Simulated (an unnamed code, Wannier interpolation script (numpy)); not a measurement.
# MnRh: cost and accuracy of the Hall conductivities, part 2 of 2

Cheaper and tighter settings are run for MnRh. Which results move, and what do they cost?

unnamed code; PBE, plane waves, spinors with spin–orbit coupling; Wannier interpolation.

So far. Step 5 (Self-consistent run, the unnamed code): The run ends ferromagnetic, in the typed pattern. Step 5 (Self-consistent run, the unnamed code): Against the run before, the free energy moves by -313 meV an atom.

## 7. Berry-phase sums

Level of this step: Wannier interpolation of PBE plane-wave DFT on spinors with spin-orbit coupling, norm-conserving fully relativistic potentials; rigid bands, intrinsic parts; majority spin along the axis (Wannier interpolation script (numpy)).

The script again builds its own model from the overlaps and sums it.

The input, berry.in:

```
seed = w
model = projections
fermi_energy = 18.39184
temperature = 300
threads = 2
electrons = 16
moments = 0.000 -0.000 3.318  -0.000 -0.000 0.474
meshes = 15 15 15  35 35 35  50 50 50
reduce_mesh = true
outer_window = 10.52 60.69
frozen_window = 10.52 21.39
subspace_iterations = 15
spread_steps = 150
start = atomic
l_leaves_out = 2 5  # p shells of the metals
broadening = 0.1
plane = -0.5 -0.0 -0.5  1 0 0  0 0 1
plane_points = 61
node_window = 0.2
node_mesh = 14
tight_binding_limit = true
bands_file = bands.tsv
path = 0 0 0  0 0.5 0  0.5 0.5 0  0 0 0  0.5 0.5 0.5  0 0.5 0
check_window = 1.5
```

On the command line:

```sh
> python berry.py berry.in
```

Numbers of over 12 decimals in the logs are rounded to 6 here.

The log of the run:

```text
Wannier interpolation of Berry-phase quantities

 bands 84, functions 36, k-points 125 (5 5 5), neighbours 6
 states in the outer window: 63 to 67; frozen: 20 to 23
 subspace: Omega_I = 25.4425 A^2 after 15 iterations; least singular value of the projections 5.69e-02; spread descent 49 steps; share on the trial orbitals 0.9891
 total spread 41.2575 A^2
   n      centre (A)                     spread (A^2)
   1    0.0000    0.0000    0.0000     1.4554
   2    0.0000    0.0000    0.0000     1.4345
   3    0.0000    0.0000    0.0000     1.7258
   4    0.0000    0.0000    0.0000     1.8152
   5    0.0000    0.0000    0.0000     1.7258
   6    0.0000    0.0000    0.0000     1.8152
[...]
sums are averaged over 16 operations of the point group (8 with time reversal)
 Fermi level of the model for 16 electrons at 300 K: 18.4605 eV (+69 meV from the typed one)

 bands on the path within 1.5 eV of the Fermi level: miss against the run's own, r.m.s. 17.8 meV, largest 94 meV (1165 levels)
 model ready after 15 s

 anomalous Hall conductivity at the Fermi level (S/cm)
   mesh            T = 0: yz          zx          xy    |  T: yz          zx          xy       seconds   points summed
   15   15   15          0.0         0.0      -767.9  |         0.0         0.0      -644.7       4.7      3375
   35   35   35          0.0         0.0      -194.3  |         0.0         0.0      -555.3       6.6      5000
   50   50   50          0.0         0.0      -916.1  |         0.0         0.0      -630.6      20.3     15750
 mesh 15 15 15: spin Hall z:xy x:yz y:zx     297.2     441.3     424.4; orbital    2086.7    1996.9    1918.6; Nernst   0.000   0.000  -2.591
 mesh 35 35 35: spin Hall z:xy x:yz y:zx     370.0     552.6     553.0; orbital    1992.7    1860.5    1912.7; Nernst   0.000   0.000   0.579
 mesh 50 50 50: spin Hall z:xy x:yz y:zx     369.9     606.9     569.3; orbital    2080.9    2037.9    2016.2; Nernst   0.000   0.000  -1.022
 without the off-diagonal position elements, mesh 35 35 35, at T:         0.0         0.0      -547.9
 largest part removed by the averaging on the shifted mesh 15 15 15 (noise of model and mesh): ahc 52, shc 202, ohc 107

 at the Fermi level, T = 300 K: states below 16.001, density of states 1.580 /eV a cell
 anomalous Nernst conductivity yz zx xy (A/(m K)):     0.000     0.000    -1.022
 plasma energies xx yy zz (eV):    5.699    5.699    5.679
 spin moment of the model (muB):    0.000    0.000    4.118
 orbital moment about the atoms (muB):   0.0000   0.0000   0.0303
 spin Hall conductivity ((hbar/e) S/cm); rows current, columns field
   x         0.0        0.0        0.0
             0.0        0.0      606.9
             0.0     -569.3        0.0
   y         0.0        0.0     -606.9
             0.0        0.0        0.0
           569.3        0.0        0.0
   z         0.0      369.9        0.0
          -369.9        0.0        0.0
             0.0        0.0        0.0
 orbital (atom-centred) Hall conductivity ((hbar/e) S/cm); rows current, columns field
   x         0.0        0.0        0.0
             0.0        0.0     2037.9
             0.0    -2016.2        0.0
   y         0.0        0.0    -2037.9
             0.0        0.0        0.0
          2016.2        0.0        0.0
   z         0.0     2080.9        0.0
         -2080.9        0.0        0.0
             0.0        0.0        0.0
[...]
curvature map on 61 x 61 points: largest |Omega| x y z (A^2)    14530.3        0.0     5536.6

 touching points of neighbouring bands within 0.2 eV: 17 found (24 s; the search isn't exhaustive)
    k (fractional)              lower band  E-EF (eV)  Chern number
   0.4999   0.2502   0.5000       15      -0.152 line or unresolved
   0.2502   0.4999  -0.5000       15      -0.152 line or unresolved
  -0.1633   0.1633   0.3732       16      -0.173 line or unresolved
   0.1633  -0.1633   0.3732       16      -0.173 line or unresolved
   0.4403   0.3786   0.0000       14      -0.100 line or unresolved
   0.3786   0.4403   0.0000       14      -0.100 line or unresolved
  -0.1633  -0.1633  -0.3732       16      -0.173 line or unresolved
   0.1633   0.1633  -0.3732       16      -0.173 line or unresolved
  -0.0322   0.5000  -0.4766       13       0.165       -1
   0.5000  -0.0322  -0.4766       13       0.165       -1
  -0.1633  -0.1633   0.3732       16      -0.173 line or unresolved
  -0.1633   0.1633  -0.3732       16      -0.173 line or unresolved
   0.1633  -0.1633  -0.3732       16      -0.173 line or unresolved
   0.3076   0.4435   0.0000       15      -0.064 line or unresolved
   0.4435   0.3076   0.0000       15      -0.064 line or unresolved
   0.4551  -0.2193   0.0000       16      -0.021 line or unresolved
  -0.2193   0.4551   0.0000       16      -0.021 line or unresolved

 done after 82 s
```

Wall time 82 s (2 threads of Arm Neoverse V2, shared host); peak memory 0.57 GiB; 2 min of CPU time.

Counting electrons on the dense mesh moves the Fermi energy by +69 meV from the typed one; the mesh and smearing of the self-consistent run and the miss of the model all enter. All sums of the script use the moved value.

The model follows the run's bands within 1.5 eV of the Fermi energy to 18 meV r.m.s. and 94 meV at worst, inside the 50 and 400 meV that were set as limits.

On the meshes from coarse to fine the Hall conductivity along the spin axis at 300 K reads -645, -555 and -631 S/cm. The last step changes it by about 12 %, so the sum is not converged.

On the meshes from coarse to fine the spin Hall component z:xy at 300 K reads 297, 370 and 370 (hbar/e) S/cm. The last step changes it by under 1 %.

## 8. Self-consistent run, the unnamed code

The chain is run anew with the cutoff, the self-consistent mesh, the Wannier mesh and the top of the frozen window raised together, so their effects aren't told apart.

Starting order: parallel moments, majority spin along (0.00, 0.00, 1.00).

The input, input.yaml:

```yaml
crystal:
  lattice:
    - [3.044, 0.0, 0.0]
    - [0.0, 3.044, 0.0]
    - [0.0, 0.0, 3.044]
  atoms:
    - { symbol: Mn, position: [0.0, 0.0, 0.0], spin: 3.5, spin_axis: [0.0, 0.0, 1.0] }
    - { symbol: Rh, position: [0.5, 0.5, 0.5] }
kpoints:
  mp_grid: { grid: [9, 9, 9] }
  band_path:
    path:
      - [0.0, 0.0, 0.0]
      - [0.0, 0.5, 0.0]
      - [0.5, 0.5, 0.0]
      - [0.0, 0.0, 0.0]
      - [0.5, 0.5, 0.5]
      - [0.0, 0.5, 0.0]
    npoints: 15
scf:
  occupations: { method: fermi_dirac, width: 0.05 }
  n_extra_bands: 22
  max_iter: 120
hamiltonian:
  xc: pbe
  pseudopotentials: { kind: nc_fr }
magnetization:
  noncollinear: true
  spin_orbit: true
basis:
  ecutwfc: 1310.0
output:
  write_bands: true
  eigenvalues: true
checkpoint:
  write: ck
```

On the command line:

```sh
> dft run input.yaml --threads 2 --pin off --max-ram 5120MiB --backend cpu --events-out ev --progress --plain --runs-dir out
```

The log of the run:

```text
[...]
Crystal: 2 atoms, lattice volume = 28.206 Å³
Basis set: ecut = 1310 eV, 2969 PW (Γ)
Bands: 54, of which v1, the nominal top of the filled ones, is band 32 counted from 1 (31 counted from 0)
Symmetry: 8 space group operations + 8 with time reversal
[...]
k-points: 75 of 729 (time reversal used)
Projection manifold: j_resolved (fully-relativistic pseudo-atomic orbitals)
[...]
k-point 0: bands = [... 28 lower, 17.3520, 17.3698, 18.6689, 18.7434, 18.8111, 20.2702, 20.2711, 21.1338, ... 18 higher]
  k-point 1: bands = [... 28 lower, 17.2285, 17.4129, 18.3943, 18.5374, 18.6514, 20.1140, 20.3218, 20.8455, ... 18 higher]
  k-point 2: bands = [... 28 lower, 17.2996, 17.5483, 17.7622, 17.9087, 18.3922, 19.6908, 20.2579, 20.3457, ... 18 higher]
  k-point 74: bands = [... 28 lower, 17.6145, 17.6770, 18.1787, 18.1852, 19.0883, 19.0969, 21.2609, 21.2616, ... 18 higher]
[key lines of the parts left out:]
SCF converged after 12 iterations
Magnetization: |M| = 4.0897 μB,  M = (+0.0000, -0.0000, +4.0897) μB
Free energy (F): -6155.279268 eV
Fermi energy:    18.467568 eV
```

It took 1.7 min on 2 threads; peak memory 0.96 GiB.

Read from the output:

| Quantity | Value |
| --- | --- |
| Fermi energy | 18.47 eV |
| magnetization | 4.090 μB |

The run ends ferromagnetic, in the typed pattern.

Against the run before, the free energy moves by -57 meV an atom.

## 9. Overlaps and projections

The Wannier step is made anew for this run.

Trial orbitals: Mn 4s, Mn 4p, Mn 3d, Rh 5s, Rh 5p and Rh 4d (36 spinor functions). The windows are counted from the Fermi energy of the run before: outer to 42.6 eV above it, frozen to 4.0 eV.

input.yaml, the sections that differ from step 8:

```yaml
kpoints:
  mp_grid: { grid: [9, 9, 9] }
checkpoint:
  read: ck
  post_process_only: true
output:
  wannier:
    kmesh: [6, 6, 6]
    projections:
      - { species: Mn, l: s, shell: 4 }
      - { species: Mn, l: p, shell: 4 }
      - { species: Mn, l: d, shell: 3 }
      - { species: Rh, l: s, shell: 5 }
      - { species: Rh, l: p, shell: 5 }
      - { species: Rh, l: d, shell: 4 }
    seedname: w
    disentanglement:
      window: [10.53, 61.09]
      frozen_window: [10.53, 22.47]
      conv_tol: 1.0e-07
      mix: 1.0
    minimise: true
    conv_tol: 1.0e-05
    max_iter: 1500
    write_tb: true
    ahc: { kmesh: [18, 18, 18], sigma_tolerance_s_per_cm: 25.0 }
# crystal, scf, hamiltonian, magnetization, basis: as in step 8
```

The log of the run:

```text
Mn: the file doesn't list 4p, so it is added from the neutral free atom
Rh: the file doesn't list 5p, so it is added from the neutral free atom
[...]
Crystal: 2 atoms, lattice volume = 28.206 Å³
Basis set: ecut = 1310 eV, 2969 PW (Γ)
Bands: 54, of which v1, the nominal top of the filled ones, is band 32 counted from 1 (31 counted from 0)
Symmetry: 8 space group operations + 8 with time reversal
[...]
k-point 0: bands = [... 28 lower, 17.3520, 17.3698, 18.6689, 18.7434, 18.8111, 20.2702, 20.2711, 21.1338, ... 18 higher]
  k-point 1: bands = [... 28 lower, 17.2285, 17.4129, 18.3943, 18.5374, 18.6514, 20.1140, 20.3218, 20.8455, ... 18 higher]
  k-point 2: bands = [... 28 lower, 17.2996, 17.5483, 17.7622, 17.9087, 18.3922, 19.6908, 20.2579, 20.3457, ... 18 higher]
  k-point 74: bands = [... 28 lower, 17.6145, 17.6770, 18.1787, 18.1852, 19.0883, 19.0969, 21.2609, 21.2616, ... 18 higher]
[...]
[key lines of the parts left out:]
Magnetization: |M| = 4.0897 μB,  M = (-0.0000, -0.0000, +4.0897) μB
Free energy (F): -6155.279268 eV
Fermi energy:    18.467568 eV
```

Run time: 7 min. Hardware: 2 threads; peak memory 3.4 GiB.

This step gave:

```
gauge-invariant spread                         : 25.92 Å²
total spread                                   : 31.65 Å²
line searches of the spread                    : 37
subspace iterations                            : 64
mean miss of frozen states between mesh points : 0.001802 eV
```

The run warns that some states missed the solver's threshold; the test on the path below shows whether that reached the model.

## 10. Sums over the zone

The script again builds its own model from the overlaps and sums it.

berry.in, as its differences from that of step 7:

```diff
@@ -2,3 +2,3 @@
 model = projections
-fermi_energy = 18.39184
+fermi_energy = 18.46757
 temperature = 300
@@ -6,7 +6,7 @@
 electrons = 16
-moments = 0.000 -0.000 3.318  -0.000 -0.000 0.474
-meshes = 15 15 15  35 35 35  50 50 50
+moments = 0.000 -0.000 3.316  0.000 -0.000 0.494
+meshes = 18 18 18  36 36 36  54 54 54
 reduce_mesh = true
-outer_window = 10.52 60.69
-frozen_window = 10.52 21.39
+outer_window = 10.53 60.73
+frozen_window = 10.53 22.47
 subspace_iterations = 15
```

On the command line:

```sh
> python berry.py berry.in
```

The log of the run:

```text
Wannier interpolation of Berry-phase quantities

 bands 86, functions 36, k-points 216 (6 6 6), neighbours 6
 states in the outer window: 62 to 69; frozen: 20 to 24
 subspace: Omega_I = 26.0898 A^2 after 15 iterations; least singular value of the projections 5.41e-02; spread descent 23 steps; share on the trial orbitals 0.9906
 total spread 42.4226 A^2
   n      centre (A)                     spread (A^2)
   1    0.0000    0.0000    0.0000     1.5709
   2    0.0000    0.0000    0.0000     1.6325
   3    0.0000    0.0000    0.0000     1.7949
   4    0.0000    0.0000    0.0000     1.9149
   5    0.0000    0.0000    0.0000     1.7949
   6    0.0000    0.0000    0.0000     1.9030
[...]
sums are averaged over 16 operations of the point group (8 with time reversal)
 Fermi level of the model for 16 electrons at 300 K: 18.4607 eV (-7 meV from the typed one)

 bands on the path within 1.5 eV of the Fermi level: miss against the run's own, r.m.s. 1.4 meV, largest 14 meV (1168 levels)
 model ready after 20 s

 anomalous Hall conductivity at the Fermi level (S/cm)
   mesh            T = 0: yz          zx          xy    |  T: yz          zx          xy       seconds   points summed
   18   18   18          0.0         0.0       -86.2  |         0.0         0.0      -245.5       7.8      5832
   36   36   36          0.0         0.0      -548.5  |         0.0         0.0      -701.6      11.0      8640
   54   54   54          0.0         0.0      -505.2  |         0.0         0.0      -652.6      20.3     16200
 mesh 18 18 18: spin Hall z:xy x:yz y:zx     190.4     360.9     454.1; orbital    2060.7    2119.3    1893.2; Nernst   0.000   0.000   1.521
 mesh 36 36 36: spin Hall z:xy x:yz y:zx     409.2     580.7     504.4; orbital    2208.5    2257.6    2189.3; Nernst   0.000   0.000   0.847
 mesh 54 54 54: spin Hall z:xy x:yz y:zx     369.2     564.2     529.6; orbital    2128.2    2104.9    2073.0; Nernst   0.000   0.000  -0.619
 without the off-diagonal position elements, mesh 36 36 36, at T:         0.0         0.0      -694.1
 largest part removed by the averaging on the shifted mesh 18 18 18 (noise of model and mesh): ahc 77, shc 121, ohc 186

 at the Fermi level, T = 300 K: states below 15.998, density of states 1.575 /eV a cell
 anomalous Nernst conductivity yz zx xy (A/(m K)):     0.000     0.000    -0.619
 plasma energies xx yy zz (eV):    5.543    5.543    5.519
 spin moment of the model (muB):    0.000    0.000    4.104
 orbital moment about the atoms (muB):   0.0000   0.0000   0.0301
 spin Hall conductivity ((hbar/e) S/cm); rows current, columns field
   x         0.0        0.0        0.0
             0.0        0.0      564.2
             0.0     -529.6        0.0
   y         0.0        0.0     -564.2
             0.0        0.0        0.0
           529.6        0.0        0.0
   z         0.0      369.2        0.0
          -369.2        0.0        0.0
             0.0        0.0        0.0
 orbital (atom-centred) Hall conductivity ((hbar/e) S/cm); rows current, columns field
   x         0.0        0.0        0.0
             0.0        0.0     2104.9
             0.0    -2073.0        0.0
   y         0.0        0.0    -2104.9
             0.0        0.0        0.0
          2073.0        0.0        0.0
   z         0.0     2128.2        0.0
         -2128.2        0.0        0.0
             0.0        0.0        0.0
[...]
curvature map on 61 x 61 points: largest |Omega| x y z (A^2)    32470.4        0.0    13435.7

 touching points of neighbouring bands within 0.2 eV: 17 found (19 s; the search isn't exhaustive)
    k (fractional)              lower band  E-EF (eV)  Chern number
  -0.4990  -0.1811   0.5000       15       0.136 line or unresolved
  -0.1811  -0.4990   0.5000       15       0.136 line or unresolved
   0.1638  -0.1638   0.3721       16      -0.164 line or unresolved
  -0.1638   0.1638   0.3721       16      -0.164 line or unresolved
   0.4499   0.0000   0.3849       14       0.014       -1
   0.0000   0.4499   0.3849       14       0.014       -1
  -0.1638  -0.1638  -0.3721       16      -0.164 line or unresolved
  -0.1638  -0.1638   0.3721       16      -0.164 line or unresolved
   0.1638   0.1638  -0.3721       16      -0.164 line or unresolved
  -0.1638   0.1638  -0.3721       16      -0.164 line or unresolved
   0.1638  -0.1638  -0.3721       16      -0.164 line or unresolved
   0.5000  -0.0291  -0.4800       13       0.190       -1
  -0.0291   0.5000  -0.4800       13       0.190       -1
   0.3008   0.4427   0.0000       15      -0.092 line or unresolved
   0.4427   0.3008   0.0000       15      -0.092 line or unresolved
   0.4589  -0.2268   0.0000       16       0.006 line or unresolved
  -0.2268   0.4589   0.0000       16       0.006 line or unresolved

 done after 93 s
```

Wall time 93 s (2 threads); peak memory 0.76 GiB; 2.4 min of CPU time.

The model follows the run's bands within 1.5 eV of the Fermi energy to 1.4 meV r.m.s. and 14 meV at worst, inside the 50 and 400 meV that were set as limits.

On the meshes from coarse to fine the Hall conductivity along the spin axis at 300 K reads -245, -702 and -653 S/cm. The last step changes it by about 8 %.

On the meshes from coarse to fine the spin Hall component z:xy at 300 K reads 190, 409 and 369 (hbar/e) S/cm. The last step changes it by about 11 %, so the sum is not converged.

## 11. Trends

```csv
run,Hall conductivity along the spin axis (S/cm),spin Hall conductivity ((hbar/e) S/cm),"miss along the path near the Fermi energy, r.m.s. (eV)",core-minutes
"910 eV, SCF 6×6×6, Wannier 4×4×4",-551,308,0.0145,13
"1040 eV, SCF 7×7×7, Wannier 5×5×5",-631,370,0.0178,9.3
"1310 eV, SCF 9×9×9, Wannier 6×6×6",-653,369,0.00135,20
```

The runs together. Table of anomalous Hall conductivity by shift of the Fermi energy, zero at the neutral filling:

```csv
shift of the Fermi energy (eV),"910 eV, SCF 6×6×6, Wannier 4×4×4 (S/cm)","1040 eV, SCF 7×7×7, Wannier 5×5×5 (S/cm)","1310 eV, SCF 9×9×9, Wannier 6×6×6 (S/cm)"
-1.50,1276,1390,1442
-1.35,1564,27.3,1353
-1.20,245,-300,3.1
-1.05,-323,-507,-424
-0.95,-1248,-1436,-1455
-0.80,-975,-855,-1103
-0.65,-23.1,602,23.8
-0.50,230,60.6,911
-0.35,-51.7,-357,-716
-0.20,-341,-412,-392
-0.05,-605,-662,-661
0.00,-552,-631,-653
0.05,-496,-508,-589
0.20,-537,-655,-497
0.35,-451,-430,-410
0.50,-643,-867,-609
0.65,-787,-554,-570
0.80,-545,-859,-600
0.95,-500,-327,-529
1.05,-493,-400,-598
1.20,-753,1695,-344
1.35,-492,-524,-449
1.50,-450,-241,-178
```

## 12. Results

```yaml
hall_conductivity_along_the_spin_axis_910_ev_scf_6x6x6_wannier_4x4x4: -551 S/cm, in doubt
hall_conductivity_along_the_spin_axis_1040_ev_scf_7x7x7_wannier_5x5x5: -631 S/cm, in doubt
hall_conductivity_along_the_spin_axis_1310_ev_scf_9x9x9_wannier_6x6x6: -653 S/cm, in doubt
```

In words: From the first to the last of the runs compared the Hall conductivity along the spin axis goes from -551 to -653 S/cm, at 1.6 times the cost; the last two runs differ by about 22, less than the last mesh step of their own sums (75), so at the Fermi energy no effect of these settings is shown. In doubt for 910 eV, SCF 6×6×6, Wannier 4×4×4: the Hall value (not converged in the mesh) and the spin Hall value (not converged in the mesh). In doubt for 1040 eV, SCF 7×7×7, Wannier 5×5×5: the Hall value (not converged in the mesh) and the spin Hall value (on the coarsest mesh the averaging over the point group removed a part that isn't small against it). In doubt for 1310 eV, SCF 9×9×9, Wannier 6×6×6: the Hall value (the coarsest mesh lies far off, so two meshes alone agree) and the spin Hall value (not converged in the mesh). The key l_leaves_out is set in some of the runs alone, so the orbital Hall values in their logs rest on different operators. The spin Hall value goes 308? → 370? → 369? (? marks a value in doubt). The net moment goes 4.16 → 4.07 → 4.09 μB, and the miss along the path 14 → 18 → 1.4 meV. Only the intrinsic part is computed; wherever there are carriers, scattering adds side-jump and skew parts of either sign. The typed magnetic state was kept; it was not shown to be the lowest, and a real sample may order otherwise.

[Logs and program files are shortened in this print: banners, set-up blocks, solver, clock and traceback lines can be left out without a mark of their own.]

[Logs are printed without paths, hosts, clocks, repeated set-up lines and the standing remarks that a program may print on its own settings, such as how far it seeks lower states.]

[Hosts, paths, dates, database ids (printed as entryN), source tags and the programs' standing remarks are cut or masked in the printed files.]

[Where a cell is said to come from a database of computed structures, the database is the Materials Project.]

[Lattice constants of own cells that a recipe calls measured were typed without a cited source.]
